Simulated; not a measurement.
# Bands by layer and vacuum level of trilayer T-MgBr2, part 2 of 3

How far below the vacuum do the levels of trilayer T-MgBr2 lie, and where along the normal do they sit?

DFT, PBEsol, plane-wave PAW, default files, scalar-relativistic (the session's first sound run).

So far, gap on the k-mesh (eV): step 2 (relaxing the atoms) 4.49.

## (3) Layer-resolved bands, DOS and potential (continued)

A(k,E), total over k along the path and E. Zero: valence-band maximum.

Ten even steps from '_' (0.0 eV⁻¹) to '@' (16.7 eV⁻¹), each cell a mean:
```
........::----==--....______..............::::::::::--......
________________..::____..____..::::::::::........::________
......::::..::::....::::..::::....::::::..........__..::....
________________........::........____..::::::::::::..______
____________________..........________________..____________
____________________________________________________________
____________________________________________________________
____________________________________________________________
____________________________________________________________
____________________________________________________________
____________________________________________________________
____________________________________________________________
________________......::--::......__________________________
::::::::--::==++**##%%@@@@@@@@##++++++++++++==----::::::::::
----::::==++------==--......--======--------======----------
..::------::::----..__________..::::::..::::------==--::::..
--------::::--..__________________::::..____________..------
++==------::::::..................::::--::::::..::::::::--++
..::::::....____..................____..::------------::::..
____________________________________________________________
____________________________________________________________
____________________________________________________________
```
Columns: k along the path (Å⁻¹) from 0 to 2.60; rows upwards: E (eV) from -5.45 to 7.58.

A(k,E), top over k along the path and E. Zero: valence-band maximum.

Values in eV⁻¹, 12 rows by 16 columns, each cell a mean:
```
0.43 0.38 0.73 1.01 1.18 0.67 0.54 0.55 0.90 0.86 0.79 0.89 0.82 0.97 0.50 0.40
0.43 0.55 0.61 0.54 0.59 0.59 0.54 0.61 0.65 0.71 0.80 0.55 0.36 0.54 0.58 0.47
0.01 0.01 0.01 0.01 0.04 0.39 0.63 0.53 0.19 0.02 0.05 0.32 0.55 0.16 0.02 0.01
0.00 0.01 0.01 0.01 0.01 0.01 0.03 0.02 0.01 0.01 0.01 0.01 0.01 0.01 0.01 0.00
0.00 0.00 0.01 0.01 0.01 0.01 0.01 0.01 0.01 0.01 0.01 0.01 0.01 0.01 0.01 0.00
0.01 0.01 0.01 0.01 0.01 0.01 0.02 0.01 0.01 0.01 0.01 0.01 0.01 0.01 0.01 0.01
0.02 0.02 0.03 0.04 0.09 0.15 0.23 0.19 0.12 0.06 0.04 0.03 0.03 0.02 0.02 0.02
0.92 0.83 1.04 1.37 1.63 2.14 2.13 2.21 1.89 1.51 1.30 1.18 1.12 1.04 0.95 0.94
0.67 1.02 1.13 0.94 0.89 0.29 0.15 0.19 0.58 0.89 0.81 0.93 0.94 1.01 0.92 0.65
1.49 1.35 0.98 0.75 0.55 0.51 0.45 0.49 0.50 0.69 0.90 0.64 0.59 0.60 0.88 1.51
0.07 0.10 0.06 0.03 0.05 0.11 0.15 0.13 0.08 0.04 0.10 0.43 0.52 0.49 0.37 0.08
0.01 0.01 0.01 0.01 0.01 0.01 0.01 0.01 0.01 0.01 0.01 0.01 0.01 0.01 0.01 0.01
```
Columns: k along the path (Å⁻¹) from 0 to 2.60; rows upwards: E (eV) from -5.45 to 7.58.

A(k,E), middle over k along the path and E. Zero: valence-band maximum.

Ten even steps from '_' (0.01 eV⁻¹) to '@' (4.63 eV⁻¹), each cell a mean:
```
::........::::--::______________________....::::::..::....::
....____________..::__________::::::::........__..::..____..
__....::::::::--....::::::::--::..::::::......::..__..::..__
__________________....::--::......__....::::::::::::..______
____________________..______..______________....____________
______________________......________________________________
____________________________________________________________
____________________________________________________________
____________________________________________________________
____________________________________________________________
____________________________________________________________
____________________________________________________________
________________....::::--::::::..__________________________
--::::::----==++++##@@@@@@@@@@##++++++++++++==------::::::--
::::::::--++--====++--......--++++========----====----::::::
..::------::::----..__________..--::::....::------==--::::..
--------::::--::__________________::::....__________::------
====--------::::....................::--::::......::::--==++
::::::::::..____........................::--------------::::
______________________________________________..____________
____________________________________________________________
____________________________________________________________
```
Columns: k along the path (Å⁻¹) from 0 to 2.60; rows upwards: E (eV) from -5.45 to 7.58.

Peaks of A(k,E) at the labelled points: for each region the eleven nearest the zero at most, each over 6 % of that point's highest, and the highest may be left out; weight and spread sum the levels within three half widths or 0.3 eV, so near peaks share levels. Peaks of the spectral function, the first 40 of 98 rows:

```
point  weight on  E (eV)  A (1/eV)  weight near the peak  rms spread of levels (eV)
    K      total   -3.15     9.324                     3                      0.083
    K      total   -3.05     9.018                     5                      0.172
    K      total   -2.81     14.03                     5                      0.151
    K      total   -2.63     14.42                     6                       0.15
    K      total   -2.45      14.1                     4                      0.093
    K      total   -2.11     7.563                     2                      0.085
    K      total   -1.95      7.82                     3                      0.127
    K      total   -1.81     7.526                     2                       0.07
    K      total   -1.09     13.05                     4                      0.152
    K      total   -0.79     13.53                     4                      0.133
    K      total   -0.53     13.31                     4                      0.133
    K        top   -3.15     2.258                 0.586                       0.07
    K        top   -3.05     1.825                  0.79                      0.149
    K        top   -2.81     1.698                 0.953                      0.162
    K        top   -2.63      3.76                 1.206                       0.13
    K        top   -2.45     3.177                 1.002                      0.092
    K        top   -2.11     1.289                  0.43                      0.082
    K        top   -1.95     1.939                 0.557                      0.112
    K        top   -1.81     1.099                 0.398                      0.065
    K        top   -1.09     2.393                 0.946                      0.148
    K        top   -0.79     3.843                 0.857                      0.123
    K        top   -0.53     1.885                 0.857                      0.123
    K     middle   -3.25     3.722                 0.951                        0.1
    K     middle   -3.05     3.096                 1.936                      0.185
    K     middle   -2.83     6.368                 1.445                      0.112
    K     middle   -2.45     5.075                  0.82                      0.048
    K     middle   -2.11     3.184                 0.476                      0.027
    K     middle   -1.81      3.01                 0.464                      0.022
    K     middle   -1.09     4.639                 0.777                      0.073
    K     middle   -0.79     0.626                 0.861                      0.061
    K     middle   -0.53     5.231                 0.861                      0.061
    K     middle    5.91     2.593                 0.411                          0
    K     middle    6.67     2.597                 0.417                          0
    Γ      total   -3.49     6.464                     1                          0
    Γ      total   -3.17     6.466                     1                          0
    Γ      total   -2.79     6.329                     1                          0
    Γ      total   -1.17     6.654                     1                          0
    Γ      total   -0.51     28.09                     7                      0.048
    Γ      total   -0.13     29.27                     7                      0.054
    Γ      total    4.45     6.463                     1                          0
```

The DOS has structure finer than the step of the table below, so its rows give means over 1 eV, whole bins alone (the curve runs from -15.7 to 7.97 eV). Peaks (eV: height): total -13.1: 26.9, -3.1: 11.3, -0.5: 21.2, 7.6: 9.79; Br 4p -3.0: 9.53, -0.5: 21.0; Mg 3s -13.6: 0.998, -3.2: 1.76, 5.6: 2.36, 6.0: 3.92; Br 4s -13.1: 26.5; Mg 3p* 7.6: 9.17.

* holds the states left over by the projection beside any projected weight of its own. Table of DOS by E, zero at the valence-band maximum; means over each step; values in states/eV/cell:

```
E (eV)    total    Br 4p    Mg 3s    Br 4s   Mg 3p*
   -15        0        0        0        0        0
   -14     1.97   0.0152    0.371     1.58   4.2e-5
   -13     10.0   0.0558    0.247     9.71   2.4e-4
   -12        0        0        0        0        0
   -11        0        0        0        0        0
   -10        0        0        0        0        0
    -9        0        0        0        0        0
    -8        0        0        0        0        0
    -7        0        0        0        0        0
    -6        0        0        0        0        0
    -5        0        0        0        0        0
    -4    0.881    0.696    0.165   0.0133  0.00556
    -3     8.95     7.69    0.898    0.239    0.124
    -2     6.75     6.49   0.0710   0.0255    0.162
    -1     14.3     14.0   0.0411   0.0268    0.221
     0     5.16     5.10  0.00392  0.00562   0.0479
     1        0        0        0        0        0
     2        0        0        0        0        0
     3        0        0        0        0        0
     4  0.00960  0.00121  0.00571  0.00213   5.5e-4
     5    0.931    0.158    0.507   0.0755    0.191
     6     5.72    0.968     2.59    0.232     1.93
     7     6.08    0.168    0.288   0.0272     5.60
```

Sums over each group's atoms; a table of it gives point samples, which can step over narrow peaks. The DOS of the group by E, zero at the valence-band maximum; 7 of 9 lines; values in states/eV:

```
E (eV)  other layers: Br 4p  layer 1: Br 4p  layer 3: Br 4p  other layers: Br 4s  middle: Mg 3s  layer 2: Mg 3s  other layers: Mg 3s
   -15                    0               0               0                    0              0               0                    0
   -14              0.00303          7.0e-4          6.6e-4                0.458         0.0834          0.0655               0.0655
   -13               0.0402         0.00896          0.0106                 10.2         0.0406          0.0437               0.0437
   -12                    0               0               0                    0              0               0                    0
   -11                    0               0               0                    0              0               0                    0
   -10                    0               0               0                    0              0               0                    0
    -9                    0               0               0                    0              0               0                    0
    -8                    0               0               0                    0              0               0                    0
    -7                    0               0               0                    0              0               0                    0
    -6                    0               0               0                    0              0               0                    0
    -5                    0               0               0                    0              0               0                    0
    -4               0.0190         0.00234         0.00293               2.2e-4        0.00337         0.00126              0.00126
    -3                 6.01            1.52            1.60                0.237          0.277           0.369                0.369
    -2                 4.31            1.03           0.967               0.0161         0.0298          0.0256               0.0256
    -1                 7.98            2.30            1.77               0.0192         0.0155          0.0130               0.0130
     0                 1.67           0.288           0.363              0.00193         3.7e-5          4.8e-4               4.8e-4
     1                    0               0               0                    0              0               0                    0
     2                    0               0               0                    0              0               0                    0
     3                    0               0               0                    0              0               0                    0
     4                    0               0               0                    0         2.3e-5          1.5e-5               1.5e-5
     5               0.0389          0.0126          0.0119               0.0318         0.0471          0.0814               0.0814
     6                0.879           0.210           0.209                0.220           1.22            1.11                 1.11
     7               0.0828          0.0216          0.0200               0.0171         0.0726          0.0671               0.0671
```

This run's widths, added to any smearing of the DOS itself: Gaussian 0.45 eV, Lorentzian 0.05 eV. Table of intensity by binding energy, zero at the valence-band maximum; values in % of the maximum within 13 eV:

```
binding energy (eV)  21.2 eV   60 eV  1486.7 eV  5950 eV
               -1.0    0.416   0.166      0.405    0.161
               -0.5     1.23   0.455       1.21    0.475
                0.0     20.9    7.49       20.6     8.04
                0.5     93.4    35.5       89.2     34.6
                1.0     78.0    31.2       73.5     28.4
                1.5     61.3    24.4       58.4     22.7
                2.0     38.0    15.0       36.7     14.4
                2.5     33.3    13.8       32.6     13.0
                3.0     50.0    26.0       51.7     21.8
                3.5     26.6    14.8       28.5     12.0
                4.0     2.27    1.19       2.42     1.01
                4.5    0.358   0.185      0.377    0.161
                5.0    0.203   0.108      0.218   0.0961
                5.5    0.138  0.0772      0.152   0.0702
                6.0    0.101  0.0618      0.117   0.0571
                6.5   0.0778  0.0535     0.0964   0.0502
                7.0   0.0622  0.0493     0.0839   0.0470
                7.5   0.0510  0.0482     0.0767   0.0466
                8.0   0.0426  0.0496     0.0737   0.0485
                8.5   0.0362  0.0536     0.0745   0.0531
                9.0   0.0312  0.0610     0.0793   0.0609
                9.5   0.0272  0.0730     0.0894   0.0734
               10.0   0.0239  0.0924      0.108   0.0934
               10.5   0.0212   0.125      0.139    0.127
               11.0   0.0189   0.185      0.199    0.188
               11.5        -   0.311      0.327    0.317
               12.0        -   0.672      0.690    0.681
               12.5        -    5.70       5.61     5.59
               13.0        -     114        115      115
               13.5        -    76.3       80.8     80.8
               14.0        -    11.0       11.7     11.6
               14.5        -   0.759      0.807    0.800
               15.0        -   0.303      0.320    0.315
               15.5        -   0.177      0.188    0.183
```

Maxima picked by a test of local sharpness, so broad peaks and shoulders can be missing; peaks within 0.45 eV of a curve's cut are left out. Valence peaks, by row:

```
photon energy (eV)  binding energy (eV)  height (% of the maximum within 13 eV)  main shell  its share (%)
              21.2                3.002                                   50.26       Br 4p          99.53
              21.2               0.6521                                     100       Br 4p          99.99
                60                13.15                                   141.6       Br 4s          98.77
                60                3.102                                   26.63       Br 4p          67.51
                60               0.6521                                   38.72       Br 4p          98.18
              1487                13.15                                   145.1       Br 4s          99.35
              1487                3.052                                   52.11       Br 4p          91.55
              1487               0.6021                                   94.94       Br 4p          99.74
              5950                13.15                                   145.3       Br 4s          99.73
              5950                3.052                                   22.05       Br 4p          83.68
              5950               0.6021                                   36.73       Br 4p           99.4
```

The planar mean, electrostatic potential oscillates, so the rows of the table below give means over windows of 1 Å about each position, cut where the curve ends. Its maxima inside the range that stand out by 2 % of the span (Å: eV): 8.7: -0.903, 9.9: -0.926, 12.3: 6.57, 14.6: -1.05, 16.0: -1.05, 18.3: 6.57, 20.7: -0.926, 22.0: -0.903. Its minima: 7.8: -7.44, 9.2: -5.48, 10.8: -7.40, 13.9: -7.48, 15.3: -5.55, 16.7: -7.48, 19.9: -7.40, 21.4: -5.48, 22.8: -7.44.

From the valence-band maximum. The planar mean, electrostatic potential by z; means over each step:

z (Å), planar mean, electrostatic potential (eV) and a bar from the least value:
```
        0       7.21 ##############################
        1       7.21 ##############################
        2       7.21 ##############################
        3       7.21 ##############################
        4       7.21 ##############################
        5       7.20 ##############################
        6       6.99 #############################
        7       2.11 ##################
        8      -5.57 #
        9      -3.45 #####
       10      -3.04 ######
       11      -4.45 ###
       12       5.70 ###########################
       13       2.66 ####################
       14      -5.77 
       15      -3.33 ######
       16      -2.98 #######
       17      -4.83 ##
       18       5.45 ##########################
       19       3.17 #####################
       20      -5.83 
       21      -3.21 ######
       22      -2.89 #######
       23      -5.16 ##
       24       5.31 ##########################
       25       7.14 ##############################
       26       7.21 ##############################
       27       7.21 ##############################
       28       7.21 ##############################
       29       7.21 ##############################
       30       7.21 ##############################
```

The run (SCF, states at listed k-points, fields at the nuclei and DOS, PBEsol, MgBr2, 9 atoms, k-mesh 12×12×1, cutoff 420 eV) took 16 s on 4 threads of Arm Neoverse V2, shared host.

(Continued in part 3 of 3.)

[Logs are printed without paths, hosts, clocks, repeated set-up lines and the standing remarks that a program may print on its own settings, such as how far it seeks lower states.]

[Hosts, paths, dates, database ids (printed as entryN), source tags and the programs' standing remarks are cut or masked in the printed files.]

[Maps of the electrostatic potential energy from the program leave out the sawtooth potential of an applied field or a dipole correction, so their vacuum need not be flat; work functions include it.]
